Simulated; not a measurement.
# Bands by layer and vacuum level of monolayer HfTe3

How far below the vacuum do the levels of monolayer HfTe3 lie, and where along the normal do they sit? Spin–orbit coupling is left out of the bands unless a step names it.

Main program and level: unnamed code; DFT, PBEsol, plane-wave PAW, default files, scalar-relativistic.

## (1) The starting structure

The cell holds 8 atoms: 6 Te and 2 Hf. Cell: a = 5.947 Å, b = 3.985 Å, c = 21.744 Å, α = 90.0°, β = 90.0°, γ = 90.0°. It derives from HfTe3. How the cell was made: sheets cut from a layered crystal; 1 sheet. Regions: L1, 2 atoms (2 Te); L2, 1 atom (1 Hf); L3, 1 atom (1 Te); mid, 1 atom (1 Te); rest, 3 atoms (1 Hf and 2 Te). Vacuum lies along c.

## (2) Layer-resolved bands, DOS and potential

The main run: bands along the zone's path, the projected DOS and the planar potential.

Input file input.yaml:

```yaml
crystal:
  lattice:
    - [5.946752901, 0.0, 0.0]
    - [0.0, 3.98450764, 0.0]
    - [0.0, 0.0, 21.743527672]
  atoms:
    - { symbol: Te, position: [0.7710472504, 0.25, 0.6478294641] }
    - { symbol: Te, position: [0.2525042888, 0.25, 0.6476161772] }
    - { symbol: Hf, position: [0.0114519642, 0.75, 0.5747920626] }
    - { symbol: Te, position: [0.511515491, 0.75, 0.5241036357] }
    - { symbol: Te, position: [0.011213573, 0.25, 0.4758963643] }
    - { symbol: Hf, position: [0.5112770998, 0.25, 0.4252079374] }
    - { symbol: Te, position: [0.2702247752, 0.75, 0.3523838228] }
    - { symbol: Te, position: [0.7516818136, 0.75, 0.3521705359] }
kpoints:
  mp_grid: { grid: [6, 10, 1] }
scf:
  occupations: { method: fermi_dirac, width: 0.05 }
  n_extra_bands: 14
hamiltonian:
  xc: pbesol
  pseudopotentials: { kind: paw }
output:
  forces: true
  write_potential: true
  volumetric_format: []
  dos:
    projected: true
    de: 0.05
    e_range: [-30, 12]
    method: { smearing: { sigma: 0.15, scheme: gaussian } }
  eigenstates:
    kpoints:
      - [0.5, 0.0, 0.0]
      - [0.45, 0.0, 0.0]
      - [0.4, 0.0, 0.0]
      - [0.35, 0.0, 0.0]
      - [0.3, 0.0, 0.0]
      - [0.25, 0.0, 0.0]
      # [... 40 more points ...]
      - [0.5, 0.07142857, 0.0]
      - [0.5, 0.03571429, 0.0]
    e_range: [-8.0, 4.0]
    unfold:
      supercell_matrix: [[1, 0, 0], [0, 1, 0], [0, 0, 1]]
      layers:
        axis: 3
        edges: [0.168207, 0.447349, 0.447449, 0.552551, 0.552651, 0.831792]
```

Command:

```
> dft run input.yaml --threads 8 --pin off --max-ram 20480MiB --backend cpu --events-out ev --progress --plain --runs-dir out
```

Numbers of over 12 decimals in the logs are rounded to 6 here.

The program printed:

```text
scf.n_extra_bands = 14 over 74 filled bands (N_el = 148.0): the run solves 88 bands
Engine: dft, aarch64-unknown-linux-gnu
Pseudopotentials: kind: paw
Pseudopotential: Te, paw, valence charge 16, recommended cutoff 420 eV (normal), Te.paw
Pseudopotential: Hf, paw, valence charge 26, recommended cutoff 420 eV (normal), Hf.paw
Functional definition: PBEsol
  exchange = pbesol_x
  correlation = pbesol_c
Crystal: 8 atoms, lattice volume = 515.210 Å³
Basis set: ecut = 420 eV, 10027 PW (Γ), exchange–correlation on 80×54×300 points (8 copies of the dense FFT grid, shifted against one another)
Bands: 88, of which v1, the nominal top of the filled ones, is band 74 counted from 1 (73 counted from 0)
Symmetry: 4 space group operations
Space group: P21/m (ITA 11), of the structure as read, at distance tolerance 8.0e-5 Å
k-points: 24 of 60
Non-local potential: Te, projectors of the file, l = 0: 2, l = 1: 2, l = 2: 2, l = 3: 2
Non-local potential: Hf, projectors of the file, l = 0: 3, l = 1: 2, l = 2: 2, l = 3: 3
PAW form: soft (Blöchl's): semilocal exchange-correlation on the pseudo side does not see the compensation charge
PAW frozen core: Te, regenerated for the run's functional, and the local potential with it (the file was generated under x = pbe(κ = 0.804, μ = 0.219515), c = pbe(β = 0.066725))
PAW frozen core: Hf, regenerated for the run's functional, and the local potential with it (the file was generated under x = pbe(κ = 0.804, μ = 0.219515), c = pbe(β = 0.066725))
PAW one-centre angular grid: Te, 590 points (default); XC on 64 Gauss nodes
PAW one-centre angular grid: Hf, 590 points (default); XC on 64 Gauss nodes
Initial density: superposition of atomic densities (neutral atoms: chi_scale 0, normalization atom), corrected by the library's trained network
Initial wavefunctions: pseudopotential atomic-orbital guess
Functional: x = pbesol(κ = 0.804, μ = 0.123457), c = pbesol(β = 0.046)
SCF iter   1: F=—  HF=-72609.948528 eV  |F-HF|=—  |Δ(HF+E_count)|=         —  Δρ=2.43e-3  dr2=4.44e-2  ethr=1.77e-3  ⟨swp⟩=7.8  Hψ=8496  notcnv=0  defer=27
preconditioner: auto → LDOS  [metal: Δε(μ)=0.071 eV  Ē_g=10.807 eV  σ=0.050 eV  W_gap=0.33  n_scr=100 (ndim 8)  ℏωp=13.9 eV  f_vac=0.549  D(μ)=2.40/eV (n_scr^D=6)  β→1.0]
SCF iter   2: F=—  HF=-72609.958378 eV  |F-HF|=—  |Δ(HF+E_count)|=   9.85e-3  Δρ=1.52e-3  dr2=4.06e-2  ethr=3.00e-5  ⟨swp⟩=3.0  Hψ=4579  notcnv=0  defer=131
SCF iter   3: F=—  HF=-72609.950021 eV  |F-HF|=—  |Δ(HF+E_count)|=   8.36e-3  Δρ=4.56e-4  dr2=3.73e-3  ethr=2.74e-5  ⟨swp⟩=3.1  Hψ=4067  notcnv=0  defer=131
SCF iter   4: F=—  HF=-72609.949636 eV  |F-HF|=—  |Δ(HF+E_count)|=   3.85e-4  Δρ=1.45e-4  dr2=2.07e-4  ethr=2.52e-6  ⟨swp⟩=2.5  Hψ=3108  notcnv=0  defer=131
SCF iter   5: F=—  HF=-72609.949587 eV  |F-HF|=—  |Δ(HF+E_count)|=   4.89e-5  Δρ=3.57e-5  dr2=6.89e-6  ethr=1.40e-7  ⟨swp⟩=2.5  Hψ=3758  notcnv=0  defer=131
SCF iter   6: F=—  HF=-72609.949604 eV  |F-HF|=—  |Δ(HF+E_count)|=   1.64e-5  Δρ=1.27e-5  dr2=9.72e-7  ethr=4.65e-9  ⟨swp⟩=3.6  Hψ=4858  notcnv=0  defer=131
SCF iter   7: F=—  HF=-72609.949605 eV  |F-HF|=—  |Δ(HF+E_count)|=   8.47e-7  Δρ=4.98e-6  dr2=1.34e-7  ethr=6.57e-10  ⟨swp⟩=2.0  Hψ=3760  notcnv=0  defer=131
SCF iter   8: F=-72609.949605 eV  HF=-72609.949605 eV  |F-HF|=3.56e-8  |Δ(HF+E_count)|=   2.58e-7  Δρ=1.57e-6  dr2=1.10e-8  ethr=6.76e-11  ⟨swp⟩=18.6  Hψ=16372  notcnv=0
SCF 1 converged in 8 iterations: F = -72609.949605 eV  dr2 = 1.10e-8
  greatest PAW one-centre occupation: 0.998 electrons in one spin orbital (limit 2), on the Te atom at site 7 (counted from 0), in its partial waves of l = 2
NSCF: frozen V_eff on 48 k-points
SCF converged after 8 iterations
Free energy (F): -72609.949605 eV
Harris-Foulkes:  -72609.949605 eV  (|F-HF|=3.56e-8)
Internal energy: -72609.929235 eV  (E = F + TS)
E sigma→0 (E₀):  -72609.939420 eV
Entropy (-TS):   -0.020370 eV (-2.546 meV/atom)
Fermi energy:    2.324682 eV
--- Per-component energies (eV) ---
  E_band       = -3017.892405
  E_kinetic    = 1930.603337
  E_local      = -136387.060762  (includes V_loc(G=0)·N_el)
  E_nonlocal   = -4324.423596
  E_hartree    = 68177.777471
  E_xc         = -1335.474210
  E_vxc        = -1156.952231  (∫ρ·V_xc dr)
  E_paw        = -41120.338888  (= ΣΔE_a)
  E_vpaw       = 564.396665  (= ΣTr[D̂ρ^β])
  E_aug_tail   = -0.001076  (compensation charges beyond the density's cutoff)
  E_ewald      = 40444.237415
  E_core_change = 4.751074  (= ΣΔE_core)
  E_smearing   = -0.020370  (= −TS)
  E_closure    = 0.000000  (closes the sum)
  Σ components = -72609.949605   (vs F -72609.949605, Δ=0.00e0)
--- Forces (eV/Å), atoms counted from 1 ---
  atom   1  Te     0.00092284     0.00000000     0.10247952
  atom   2  Te    -0.00342629     0.00000000     0.10378103
  atom   3  Hf     0.00059883     0.00000000     0.04866655
  atom   4  Te    -0.00016954     0.00000000     0.01158871
  atom   5  Te     0.00016954     0.00000000    -0.01158871
  atom   6  Hf    -0.00059883     0.00000000    -0.04866655
  atom   7  Te     0.00342629     0.00000000    -0.10378103
  atom   8  Te    -0.00092284     0.00000000    -0.10247952
  max |Σ_I F_I| component: 1.39e-17 eV/Å
--- Band table (eV; the first three rows and the last of 24) ---
  k-point 0: bands = [... 70 lower, 1.8057, 1.8439, 2.5948, 2.7120, 2.7982, 3.5117, 4.4845, 4.7051, ... 10 higher]
  k-point 1: bands = [... 70 lower, 1.8180, 1.8323, 1.9895, 2.4522, 3.0427, 3.9415, 4.5758, 4.8152, ... 10 higher]
  k-point 2: bands = [... 70 lower, 1.2207, 1.7070, 1.8374, 1.9466, 3.6112, 4.2852, 4.6731, 4.7539, ... 10 higher]
  k-point 23: bands = [... 70 lower, 0.7483, 0.7483, 1.2982, 1.2982, 2.0931, 2.0931, 4.5473, 4.5473, ... 10 higher]
```

Wall time 23 s (8 threads of Arm Neoverse V2, shared host); peak memory 2.7 GiB.

Numbers from this step:

```yaml
free_energy: -72609.9496 eV
energy_at_zero_smearing: -72609.9394 eV
smearing_term_ts: 0.02037 eV
fermi_energy: 2.325 eV
symmetry_operations: 4
zero_of_energy: Fermi level
share_of_occupied_states_in_no_projected_shell: 0.006 of the occupied states in the window
dos_at_the_fermi_level: 2.453 states/eV/cell
work_function_upper_face: 5.026 eV
work_function_lower_face: 5.026 eV
```

A(k,E), total over k along the path and E. Zero: Fermi level.

Ten even steps from '0' (0.0 eV⁻¹) to '9' (8.5 eV⁻¹), each cell a mean:
```
334555555677765554433334321123
111343455543345455334433233321
233233333344545546545544665432
222320012121110011300000012422
323222211100000000110000000023
133222321000000000020000000000
542233332000000000012112333345
345555555430000000001332123343
233454445546433332113334443332
955322212453431126997566656679
664333432124457764226876555676
343344444334565554454343455543
322111113322113334430001344433
122211111231320000334456543100
122110000135333334334431011100
311212222222221134210001332333
001242221112345653332233100000
000012223332211000011100000000
000000110000000000000000000000
000000000000000000000000000000
000000000000000000000000000000
000000000000000000000000000000
```
Columns: k along the path (Å⁻¹) from 0 to 2.63; rows upwards: E (eV) from -7.7 to 3.39.

A(k,E), top over k along the path and E. Zero: Fermi level.

Ten even steps from '0' (0.01 eV⁻¹) to '9' (3.61 eV⁻¹), each cell a mean:
```
334554445666765554332233310013
101333344433344455333332223321
223123322334444545434433554322
111310011111100001300000002321
223211110100000000110000000022
023222211000000000020000000000
431112221000000000012112233334
234545554420000000001332112222
233344445445433331112333332222
854311112342321124775455556679
653322321123335553226876555665
343333343223455443354344455543
222111113321001224430001343322
012211111231110000333346422100
012000000013222223333431001100
211211111111221133100000122222
001232111112356653221111000000
000012333332211000000000000000
000000110000000000000000000000
000000000000000000000000000000
000000000000000000000000000000
000000000000000000000000000000
```
Columns: k along the path (Å⁻¹) from 0 to 2.63; rows upwards: E (eV) from -7.7 to 3.39.

A(k,E), middle over k along the path and E. Zero: Fermi level.

Ten even steps from '0' (0.01 eV⁻¹) to '9' (2.69 eV⁻¹), each cell a mean:
```
112333333554422233332233210011
000223345322222222223332122210
222123322233323333346655565322
211210011111000001100001112422
422212210100000000000000000024
022223321000000000000000000000
433345562100000000000001122223
333331125430000000000111124554
111232223435322211112112443221
433321111343431137996565433234
554334442123357874224543322234
233333335455554333322111122332
312100001111125642210000112444
121200000112551100012234554210
011121000246445553222221111100
211113444421111123200001443333
001222111100111223444455100000
000000000000000000012210000000
000000000000000000000000000000
000000000000000000000000000000
000000000000000000000000000000
000000000000000000000000000000
```
Columns: k along the path (Å⁻¹) from 0 to 2.63; rows upwards: E (eV) from -7.7 to 3.39.

Peaks of A(k,E) at the labelled points: for each region the eleven nearest the zero at most, each over 6 % of that point's highest, and the highest may be left out; weight and spread sum the levels within three half widths or 0.3 eV, so near peaks share levels. Peaks of the spectral function, the first 40 of 125 rows:

| point | weight on | E (eV) | A (1/eV) | weight near the peak | rms spread of levels (eV) |
| --- | --- | --- | --- | --- | --- |
| X | total | -4.34 | 6.452 | 2 | 0.001 |
| X | total | -3 | 6.649 | 2 | 0.001 |
| X | total | -2.12 | 12.41 | 4 | 0.025 |
| X | total | -1.42 | 12.91 | 6 | 0.099 |
| X | total | -0.16 | 7.409 | 4 | 0.131 |
| X | total | 0.1 | 7.395 | 4 | 0.131 |
| X | total | 1.14 | 6.64 | 2 | 0 |
| X | total | 1.92 | 6.591 | 2 | 0.002 |
| X | total | 3.04 | 6.583 | 2 | 0 |
| X | top | -4.34 | 2.259 | 0.7 | 0.001 |
| X | top | -3 | 2.103 | 0.626 | 0.001 |
| X | top | -2.12 | 4.735 | 1.516 | 0.025 |
| X | top | -1.42 | 5.576 | 2.554 | 0.097 |
| X | top | -0.16 | 2.329 | 1.425 | 0.129 |
| X | top | 0.1 | 2.957 | 1.425 | 0.129 |
| X | top | 1.14 | 2.121 | 0.634 | 0 |
| X | top | 1.92 | 2.361 | 0.716 | 0.002 |
| X | top | 3.04 | 2.811 | 0.86 | 0 |
| X | middle | -4.34 | 1.928 | 0.598 | 0.001 |
| X | middle | -3 | 2.439 | 0.747 | 0.001 |
| X | middle | -2.1 | 3.045 | 0.966 | 0.021 |
| X | middle | -1.42 | 1.758 | 0.889 | 0.107 |
| X | middle | -1.24 | 1.645 | 0.889 | 0.107 |
| X | middle | -0.16 | 2.747 | 1.147 | 0.12 |
| X | middle | 0.1 | 1.477 | 1.147 | 0.12 |
| X | middle | 1.14 | 2.394 | 0.73 | 0 |
| X | middle | 1.92 | 1.86 | 0.565 | 0.002 |
| X | middle | 3.04 | 0.956 | 0.278 | 0 |
| Γ | total | -2.18 | 8.219 | 3 | 0.052 |
| Γ | total | -1.78 | 3.945 | 1 | 0 |
| Γ | total | -1.16 | 3.891 | 1 | 0 |
| Γ | total | -0.8 | 4.774 | 3 | 0.123 |
| Γ | total | -0.52 | 8.916 | 4 | 0.126 |
| Γ | total | 0.4 | 6.653 | 3 | 0.083 |
| Γ | total | 1.18 | 3.494 | 1 | 0 |
| Γ | total | 2.16 | 4.188 | 2 | 0.11 |
| Γ | total | 2.4 | 5.108 | 3 | 0.15 |
| Γ | total | 2.5 | 4.975 | 2 | 0.072 |
| Γ | total | 2.9 | 4.119 | 1 | 0 |
| Γ | top | -2.18 | 2.811 | 1.068 | 0.054 |

The DOS has structure finer than the step of the table below, so its rows give means over 1 eV, whole bins alone (the curve runs from -14.7 to 4.12 eV). Peaks (eV: height): total -12.4: 98.1; Hf 4f -12.4: 95.5; Te 5p -4.8: 5.48, -3.2: 6.37, -2.5: 6.67, -1.2: 8.04; Te 5s -11.9: 3.75, -11.1: 4.11, -10.4: 5.31, -9.6: 3.28; Hf 5d -1.2: 2.22, 2.0: 6.50, 3.7: 3.40.

* holds the states left over by the projection beside any projected weight of its own. The DOS by E, zero at the Fermi level; means over each step; 7 of 8 lines; values in states/eV/cell:

```csv
E (eV),total,Hf 4f,Te 5p,Te 5s,Hf 5d,Hf 6s,Hf 6p*
-14,0,0,0,0,0,0,0
-13,3.58,3.11,0.0171,0.348,0.00321,0.0966,6.6e-4
-12,28.1,24.8,0.242,2.59,0.106,0.293,0.0146
-11,3.73,0.0241,0.267,3.08,0.255,0.0842,0.0200
-10,3.70,0.0155,0.238,3.11,0.306,0.0229,0.0101
-9,0.912,0.00253,0.0279,0.810,0.0693,5.1e-4,0.00212
-8,0,0,0,0,0,0,0
-7,0,0,0,0,0,0,0
-6,0.134,0,0.114,0.00330,0.0124,0.00291,0.00123
-5,4.00,9.1e-4,3.01,0.198,0.337,0.416,0.0355
-4,4.22,6.1e-4,3.30,0.201,0.508,0.156,0.0590
-3,6.14,0.00129,4.77,0.238,0.923,0.111,0.101
-2,7.69,0.00187,5.72,0.128,1.62,0.0771,0.137
-1,7.82,0.00253,5.78,0.174,1.69,0.0495,0.130
0,2.70,0.00108,2.12,0.0654,0.437,0.0198,0.0507
1,2.29,3.1e-4,1.24,0.0804,0.800,0.0549,0.104
2,6.21,4.0e-4,1.15,0.249,4.24,0.182,0.390
3,7.70,5.7e-4,2.59,0.215,3.81,0.390,0.687
```

Sums over each group's atoms; a table of it gives point samples, which can step over narrow peaks. Table of DOS of the group by E, zero at the Fermi level; 7 of 18 lines; values in states/eV:

```
E (eV)  layer 2: Hf 4f  other layers: Hf 4f  layer 1: Te 5p  other layers: Te 5p  layer 3: Te 5p  middle: Te 5p  layer 1: Te 5s
 -13.5               0                    0               0                    0               0              0               0
 -13.0         0.00407              0.00407          8.9e-4               8.9e-4          1.4e-4         1.4e-4          0.0278
 -12.5            24.1                 24.1          0.0422               0.0422          0.0130         0.0130           0.652
 -12.0            1.39                 1.39           0.111                0.111          0.0328         0.0328            1.56
 -11.5          0.0126               0.0126           0.108                0.108          0.0123         0.0123           0.811
 -11.0          0.0153               0.0153           0.119                0.119          0.0472         0.0472           0.624
 -10.5          0.0132               0.0132           0.120                0.120          0.0357         0.0357           0.745
 -10.0         0.00608              0.00608          0.0955               0.0955         0.00882        0.00882           0.882
  -9.5         0.00447              0.00447          0.0652               0.0652          0.0113         0.0113            1.34
  -9.0          6.4e-4               6.4e-4         0.00107              0.00107          4.7e-4         4.7e-4           0.195
  -8.5               0                    0               0                    0               0              0          7.9e-6
  -8.0               0                    0               0                    0               0              0               0
  -7.5               0                    0               0                    0               0              0               0
  -7.0               0                    0               0                    0               0              0               0
  -6.5               0                    0               0                    0               0              0               0
  -6.0               0                    0          0.0100               0.0100         0.00110        0.00110          2.6e-4
  -5.5          1.1e-4               1.1e-4           0.271                0.271          0.0262         0.0262         0.00896
  -5.0          4.4e-4               4.4e-4            1.04                 1.04           0.571          0.571          0.0812
  -4.5          4.3e-4               4.3e-4           0.952                0.952           0.555          0.555          0.0850
  -4.0          4.0e-4               4.0e-4            1.12                 1.12            1.34           1.34          0.0997
  -3.5          3.5e-4               3.5e-4           0.940                0.940           0.550          0.550          0.0638
  -3.0          7.4e-4               7.4e-4            1.94                 1.94           0.687          0.687           0.107
  -2.5          8.2e-4               8.2e-4            2.18                 2.18           0.885          0.885          0.0293
  -2.0          8.8e-4               8.8e-4            1.71                 1.71            1.04           1.04          0.0725
  -1.5         0.00130              0.00130            1.77                 1.77            1.19           1.19          0.0480
  -1.0         0.00129              0.00129            2.23                 2.23           0.927          0.927          0.0961
  -0.5         0.00120              0.00120            1.40                 1.40           0.753          0.753          0.0467
   0.0          3.8e-4               3.8e-4           0.653                0.653           0.300          0.300          0.0241
   0.5          8.6e-5               8.6e-5           0.120                0.120          0.0706         0.0706         0.00452
   1.0          2.2e-4               2.2e-4           0.865                0.865          0.0899         0.0899          0.0519
   1.5          1.1e-4               1.1e-4           0.257                0.257          0.0729         0.0729         0.00971
   2.0          3.0e-4               3.0e-4           0.615                0.615           0.178          0.178          0.0518
   2.5          1.8e-4               1.8e-4           0.635                0.635           0.179          0.179          0.0453
   3.0          3.4e-4               3.4e-4           0.970                0.970           0.387          0.387          0.0945
   3.5          2.5e-4               2.5e-4           0.663                0.663           0.390          0.390          0.0566
```

This run's widths, added to any smearing of the DOS itself: Gaussian 0.15 eV, Lorentzian 0.1 eV plus 0.05 an eV of depth. Table of intensity by binding energy, zero at the Fermi level; values in % of the maximum within 13 eV:

```
binding energy (eV)  21.2 eV  100 eV  150 eV  1486.7 eV  8047.8 eV
                 -1     1.31   0.119  0.0951      0.132      0.642
                  0     15.5   0.547   0.275      0.703       6.63
                  1     89.2    2.47   0.992       3.31       32.7
                  2     79.4    2.22   0.910       2.98       29.1
                  3     57.5    1.88   0.851       2.46       25.2
                  4     42.7    1.52   0.748       2.00       20.3
                  5     28.8    1.24   0.682       1.57       15.7
                  6     3.19   0.472   0.405      0.508       2.24
                  7     1.14   0.561   0.526      0.575       1.60
                  8    0.968   0.844   0.795      0.859       2.46
                  9     2.80    1.69    1.47       1.73       9.27
                 10     8.14    3.73    3.13       3.89       25.2
                 11     6.88    8.83    8.20       9.04       32.4
                 12        -    61.1    60.9       61.2       71.6
                 13        -    27.4    27.4       27.4       28.6
                 14        -    5.10    5.08       5.10       5.73
```

Maxima picked by a test of local sharpness, so broad peaks and shoulders can be missing; peaks within 0.45 eV of a curve's cut are left out. Valence peaks, by row:

```csv
photon energy (eV),binding energy (eV),height (% of the maximum within 13 eV),main shell,its share (%)
21.2,10.4,10.45,Hf 5d,78.43
21.2,4.75,36.76,Te 5p,67.71
21.2,3.95,43.43,Te 5p,61.03
21.2,3.1,59.86,Te 5p,57.54
21.2,2.2,84.07,Hf 5d,52
21.2,1.2,100,Hf 5d,52.34
100,12.35,100,Hf 4f,99.23
150,12.35,100,Hf 4f,99.63
1487,12.35,100,Hf 4f,99.15
8048,12.3,100,Hf 4f,83.38
8048,10.5,32.5,Te 5s,81.98
8048,4.75,19.91,Te 5p,72.38
8048,4,20.51,Te 5p,75.17
8048,3.1,26.54,Te 5p,74.82
8048,2.25,30.95,Te 5p,75.82
8048,1.2,36.85,Te 5p,74.42
8048,0.5,22.06,Te 5p,77.5
```

(Part 1 of 2 ends here.)

[Logs are printed without paths, hosts, clocks, repeated set-up lines and the standing remarks that a program may print on its own settings, such as how far it seeks lower states.]

[Hosts, paths, dates, database ids (printed as entryN), source tags and the programs' standing remarks are cut or masked in the printed files.]

[Maps of the electrostatic potential energy from the program leave out the sawtooth potential of an applied field or a dipole correction, so their vacuum need not be flat; work functions include it.]
